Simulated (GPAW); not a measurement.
# BN (Fmm2): changed settings of a GW run in GPAW

Aim: change inputs of a GW run on BN (Fmm2) and see what moves.

Calculated with GPAW 26.7.0; LDA and many-body steps on it, plane waves.

### 1. The structure

It takes space group Fmm2 (No. 42, orthorhombic). The conventional cell has a = 2.503 Å, b = 6.991 Å, c = 4.332 Å, α = 90.00°, β = 90.00°, γ = 90.00°. Nearest to B lie 3 N at 1.44 Å. Nearest to N lie 3 B at 1.44 Å. Farther neighbours and most contacts between anions are not listed.

As a file:

```xyz
2
Lattice="0.0000 3.4953 2.1661 1.2516 0.0000 2.1661 1.2516 3.4953 0.0000" Properties=species:S:1:pos:R:3 pbc="T T T"
B     1.2516    3.4953    0.0002
N     1.2516    3.4953    2.8881
```

The cell and positions are those that the Materials Project relaxed with its own functionals (PBE, PBE+U or r2SCAN), kept fixed. This is not the form that BN usually takes at ambient conditions.

### 2. Base

This step: GPAW 26.7.0; G0W0 on LDA, plane waves, PAW.

Now the one-shot GW correction: screening in the RPA, then the self-energy of the levels asked for.

The input, run.py:

```python
import json
import numpy as np
from gpaw.mpi import world
from gpaw.response.g0w0 import G0W0

gw = G0W0('full.gpw',
    filename='gw',
    kpts=[0, 2, 3, 38],
    bands=(2, 6),
    ecut=48,
    nbands=14,
    integrate_gamma='WS',
    ppa=True)
gw.calculate()
res = {mode: {k: v for k, v in r.items() if k != 'sigma_eskwn'}
       for mode, r in gw.all_results.items()}

if world.rank == 0:
    with open('result.json', 'w') as f:
        json.dump(res, f, default=lambda x: x.tolist())
```

On the command line:

```
> mpirun -n 4 gpaw python run.py
```

Numbers of over 12 decimals in the logs are rounded to 6 here.

Output:

```text
Using integrator: PointIntegrator
FrequencyGridDescriptor(from 0.000+0.000j to 0.000+27.211j eV, 2 points)
Nonperiodic BCs:  [False False False]
Using integrator: PointIntegrator
FrequencyGridDescriptor(from 0.000+0.000j to 0.000+27.211j eV, 2 points)
Nonperiodic BCs:  [False False False]
  ___  _ _ _
 |   || | | |
 | | || | | |
 |__ ||_____|
 |___|

BZ k-points: Symmetries present (total): 4

  [... matrices ...]
216 k-points: 6 x 6 x 6 Monkhorst-Pack grid + [1/12,1/12,1/12]
46 k-points in the irreducible part of the Brillouin zone
       k-points in crystal coordinates                weights
   0:     0.00000000    0.00000000    0.00000000          1/216
   1:     0.00000000    0.16666667    0.16666667          2/216
   2:     0.00000000    0.33333333    0.33333333          2/216
   3:     0.00000000    0.50000000    0.50000000          1/216
   4:     0.16666667   -0.33333333    0.50000000          2/216
   5:     0.16666667    0.00000000    0.16666667          2/216
   6:     0.16666667    0.16666667    0.00000000          2/216
   7:     0.16666667    0.16666667    0.16666667          8/216
   8:     0.16666667    0.16666667    0.33333333          4/216
   9:     0.16666667    0.33333333    0.16666667          4/216
          ...
  45:     0.50000000    0.50000000    0.50000000          4/216

Distributing spins, k-points and bands (1 x 4 x 4) over 4 processes
Number of blocks: 1

Quasi particle states:
k-points (IBZ indices): [0, 2, 3, 38]
Band range: (2, 6)
  [... matrices ...]
Computational parameters:
Plane wave cut-off: 48 eV
Number of bands: 14
Coulomb cutoff: None
Broadening: 0.1 eV

fxc modes: GW
Kernel: RPA
Using Godby-Needs plasmon-pole approximation:
  Fitting energy: i*E0, E0 = 1.000 Hartree
Summing all q:

Calculating screened Coulomb potential
No Coulomb truncation
FrequencyGridDescriptor(from 0.000+0.000j to 0.000+27.211j eV, 2 points)
Removing empty qpoint cache files...

Calculating chi0 body with:
    Ground state adapter containing:
    Number of spins: 1
    Number of kpoints: 216
    Number of irreducible kpoints: 46
    Number of completely occupied states: 4
    Number of partially occupied states: 4
    Occupied states memory: 0.84375 M / cpu

    Linear response parametrization:
    q_c: [1.3877787807814457e-17, 1.3877787807814457e-17, 1.3877787807814457e-17]
    Number of frequency points: 2
    Planewave cutoff: 48.0
    Number of bands: 14
    Number of planewaves: 17
    Broadening (eta): 1e-06
    comm.size: 4
    kncomm.size: 4
    blockcomm.size: 1

    Memory estimate of potentially large arrays:
        chi0_wGG: 0.00881958 M / cpu
Integrating chi0 body.

Symmetries of q_c:
    Direct symmetries (Uq -> q): 4
    Indirect symmetries (TUq -> q): 4
In total 8 allowed symmetries.

  [... matrices ...]
46 groups of equivalent kpoints. 78.703704% reduction.

Integral kind: response function
Integrating chi0 head and wings.

Symmetries of q_c:
    Direct symmetries (Uq -> q): 4
    Indirect symmetries (TUq -> q): 4
In total 8 allowed symmetries.

  [... matrices ...]
46 groups of equivalent kpoints. 78.703704% reduction.

Integral kind: response function wings

Calculating chi0 body with:
    Ground state adapter containing:
    Number of spins: 1
    Number of kpoints: 216
    Number of irreducible kpoints: 46
    Number of completely occupied states: 4
    Number of partially occupied states: 4
[... the further q-points ...]

Results:
f:      Occupation numbers
eps:     KS-eigenvalues [eV]
vxc:     KS vxc [eV]
exx:     Exact exchange [eV]
sigma:   Self-energies [eV]
dsigma:  Self-energy derivatives
Z:       Renormalization factors
qp:      QP-energies [eV]

k-point 0 (0): (0.000, 0.000, 0.000)                GW
band       f     eps     vxc     exx   sigma  dsigma       Z      qp
                                                                   GW
   2   1.000   1.945 -19.372 -23.602   4.153  -0.220   0.820   1.881
   3   1.000   1.957 -19.386 -23.613   4.157  -0.220   0.820   1.900
   4   0.000   7.884  -9.040  -4.478  -3.394  -0.164   0.859   8.889
   5   0.000  14.774 -15.464  -8.168  -3.765  -0.190   0.840  17.741

k-point 1 (2): (0.000, 0.333, 0.333)                GW
band       f     eps     vxc     exx   sigma  dsigma       Z      qp
                                                                   GW
   2   1.000  -3.754 -17.516 -24.011   5.298  -0.277   0.783  -4.691
   3   1.000   3.124 -17.046 -20.186   3.138  -0.223   0.818   3.123
[...]
k-point 2 (3): (0.000, 0.500, 0.500)                GW
band       f     eps     vxc     exx   sigma  dsigma       Z      qp
                                                                   GW
[...]
k-point 3 (38): (0.500, 0.333, -0.167)                GW
band       f     eps     vxc     exx   sigma  dsigma       Z      qp
                                                                   GW
[...]
3   1.000   3.368 -17.399 -20.444   3.140  -0.223   0.818   3.445
   4   0.000   8.137 -12.276  -6.385  -3.464  -0.195   0.837  10.168
   5   0.000  15.853 -11.941  -5.349  -4.195  -0.215   0.823  17.827
```

It took 85 s on 4 MPI ranks of Arm Neoverse N1, shared host; peak memory 1.2 GiB; 5.2 min of CPU time.

Numbers from this step:

```yaml
g0w0_gap_on_the_mesh: 5.235 eV
least_direct_g0w0_gap_on_the_computed_points: 6.289 eV
z_at_the_valence_top: 0.8180
z_at_the_conduction_bottom: 0.8466
starting_gap_on_the_mesh: 3.651 eV
k_of_the_valence_top: 0.5, 0.3333, -0.1667
k_of_the_conduction_bottom: 0, 0.5, 0.5
```

The gap on the mesh goes from 3.65 eV to 5.23 eV, a correction of +1.58 eV.

### 3. Fit frequency of the plasmon pole

Changes to run.py since step 2:

```diff
@@ -9,6 +9,7 @@
     bands=(2, 6),
-    ecut=48,
-    nbands=14,
+    ecut=64,
+    nbands=22,
     integrate_gamma='WS',
-    ppa=True)
+    ppa=True,
+    E0=10.0)
 gw.calculate()
```

On the command line:

```
> mpirun -n 4 gpaw python run.py
```

Output:

```text
Using integrator: PointIntegrator
FrequencyGridDescriptor(from 0.000+0.000j to 0.000+10.000j eV, 2 points)
Nonperiodic BCs:  [False False False]
Using integrator: PointIntegrator
FrequencyGridDescriptor(from 0.000+0.000j to 0.000+10.000j eV, 2 points)
Nonperiodic BCs:  [False False False]
  ___  _ _ _
 |   || | | |
 | | || | | |
 |__ ||_____|
 |___|

BZ k-points: Symmetries present (total): 4

  [... matrices ...]
216 k-points: 6 x 6 x 6 Monkhorst-Pack grid + [1/12,1/12,1/12]
46 k-points in the irreducible part of the Brillouin zone
       k-points in crystal coordinates                weights
   0:     0.00000000    0.00000000    0.00000000          1/216
   1:     0.00000000    0.16666667    0.16666667          2/216
   2:     0.00000000    0.33333333    0.33333333          2/216
[...]
9:     0.16666667    0.33333333    0.16666667          4/216
          ...
  45:     0.50000000    0.50000000    0.50000000          4/216

Distributing spins, k-points and bands (1 x 4 x 4) over 4 processes
Number of blocks: 1

Quasi particle states:
k-points (IBZ indices): [0, 2, 3, 38]
Band range: (2, 6)
  [... matrices ...]
Computational parameters:
Plane wave cut-off: 64 eV
Number of bands: 22
Coulomb cutoff: None
Broadening: 0.1 eV

fxc modes: GW
Kernel: RPA
Using Godby-Needs plasmon-pole approximation:
  Fitting energy: i*E0, E0 = 0.367 Hartree
Summing all q:

Calculating screened Coulomb potential
No Coulomb truncation
FrequencyGridDescriptor(from 0.000+0.000j to 0.000+10.000j eV, 2 points)
Removing empty qpoint cache files...

Calculating chi0 body with:
    Ground state adapter containing:
    Number of spins: 1
    Number of kpoints: 216
    Number of irreducible kpoints: 46
    Number of completely occupied states: 4
[...]
Indirect symmetries (TUq -> q): 4
In total 8 allowed symmetries.

  [... matrices ...]
46 groups of equivalent kpoints. 78.703704% reduction.

Integral kind: response function
Integrating chi0 head and wings.

Symmetries of q_c:
    Direct symmetries (Uq -> q): 4
    Indirect symmetries (TUq -> q): 4
In total 8 allowed symmetries.

  [... matrices ...]
46 groups of equivalent kpoints. 78.703704% reduction.

Integral kind: response function wings

Calculating chi0 body with:
    Ground state adapter containing:
    Number of spins: 1
    Number of kpoints: 216
    Number of irreducible kpoints: 46
    Number of completely occupied states: 4
    Number of partially occupied states: 4
[... the further q-points ...]

Results:
f:      Occupation numbers
eps:     KS-eigenvalues [eV]
vxc:     KS vxc [eV]
exx:     Exact exchange [eV]
sigma:   Self-energies [eV]
dsigma:  Self-energy derivatives
Z:       Renormalization factors
qp:      QP-energies [eV]

k-point 0 (0): (0.000, 0.000, 0.000)                GW
band       f     eps     vxc     exx   sigma  dsigma       Z      qp
                                                                   GW
   2   1.000   1.945 -19.372 -23.602   3.958  -0.258   0.795   1.728
   3   1.000   1.957 -19.386 -23.613   3.956  -0.258   0.795   1.742
   4   0.000   7.884  -9.040  -4.478  -3.477  -0.194   0.838   8.793
[...]
k-point 1 (2): (0.000, 0.333, 0.333)                GW
band       f     eps     vxc     exx   sigma  dsigma       Z      qp
                                                                   GW
[...]
k-point 2 (3): (0.000, 0.500, 0.500)                GW
band       f     eps     vxc     exx   sigma  dsigma       Z      qp
                                                                   GW
[...]
k-point 3 (38): (0.500, 0.333, -0.167)                GW
band       f     eps     vxc     exx   sigma  dsigma       Z      qp
                                                                   GW
[...]
4   0.000   8.137 -12.276  -6.385  -3.810  -0.232   0.811   9.825
   5   0.000  15.853 -11.941  -5.349  -4.562  -0.269   0.788  17.453
```

Run time: 1.7 min. Hardware: 4 MPI ranks; peak memory 1.2 GiB; 7 min of CPU time.

Numbers from this step:

```
G0W0 gap on the mesh                         : 5.167 eV
least direct G0W0 gap on the computed points : 6.143 eV
Z at the valence top                         : 0.7901
Z at the conduction bottom                   : 0.8236
starting gap on the mesh                     : 3.651 eV
k of the valence top                         : 0.5, 0.3333, -0.1667
k of the conduction bottom                   : 0, 0.5, 0.5
```

Against G0W0 in GPAW (6×6×6 mesh, 14 bands, screening to 48 eV, Godby-Needs plasmon pole), the gap moves by −0.068 eV.

### 4. Bands and relbands together

Changes to run.py since step 3:

```diff
@@ -13,3 +13,3 @@
     ppa=True,
-    E0=10.0)
+    relbands=(-1, 1))
 gw.calculate()
```

On the command line:

```
> mpirun -n 4 gpaw python run.py
```

Output:

```text
Using integrator: PointIntegrator
FrequencyGridDescriptor(from 0.000+0.000j to 0.000+27.211j eV, 2 points)
Nonperiodic BCs:  [False False False]
Using integrator: PointIntegrator
FrequencyGridDescriptor(from 0.000+0.000j to 0.000+27.211j eV, 2 points)
Nonperiodic BCs:  [False False False]

--- the script ended with ---
ValueError: Use bands or relbands!
```

Elapsed: 13 s, on 4 MPI ranks; peak memory 0.55 GiB.

The run stopped with an error after 13 s.

The program's words: ValueError: Use bands or relbands!

The fault put into this input: bands and relbands together.

### 5. Side by side

Times are wall times on 4 MPI ranks of Arm Neoverse N1, shared host. The host was busy with other work, so they are no guide to cost.

```
                              run   mesh  bands  screening cutoff (eV)  DFT gap (eV)  gap on the mesh (eV)  direct (eV)     time
                             base  6×6×6     14                     48         3.651                 5.235        6.289     85 s
fit frequency of the plasmon pole  6×6×6     22                     64         3.651                 5.167        6.143  1.7 min
```

### 6. Summary of results

```json
{
 "base": "5.235 eV",
 "fit frequency of the plasmon pole": "5.167 eV",
 "known limits": "not at the basis limit; coarse k mesh"
}
```

In words: Fit frequency of the plasmon pole: −0.068 eV against base (keys changed: ecut_chi, nbands and E0; the shift is their joint effect). Bands and cutoff are finite, so the gap is not at the basis limit. The miss can reach some tenths of an eV and take either sign; the mesh is an error of its own. These stock PAW sets were not made for GW. A denser mesh or path gives a starting gap of 3.58 eV: the GW mesh misses a band edge, so its gaps are not the fundamental one. The 6×6×6 mesh is coarse for this cell, which bears on the long-range parts of exchange and screening.

[Paths, hosts, dates, memory and timing lines, banners, echoed tables and standing remarks are left out of the program output.]

[Logs are printed without paths, hosts, clocks, repeated set-up lines and the standing remarks that a program may print on its own settings, such as how far it seeks lower states.]

[Runs of the session that timed out or met a known fault of the program may be left out.]

[Hosts, paths, dates, database ids (printed as entryN), source tags and the programs' standing remarks are cut or masked in the printed files.]
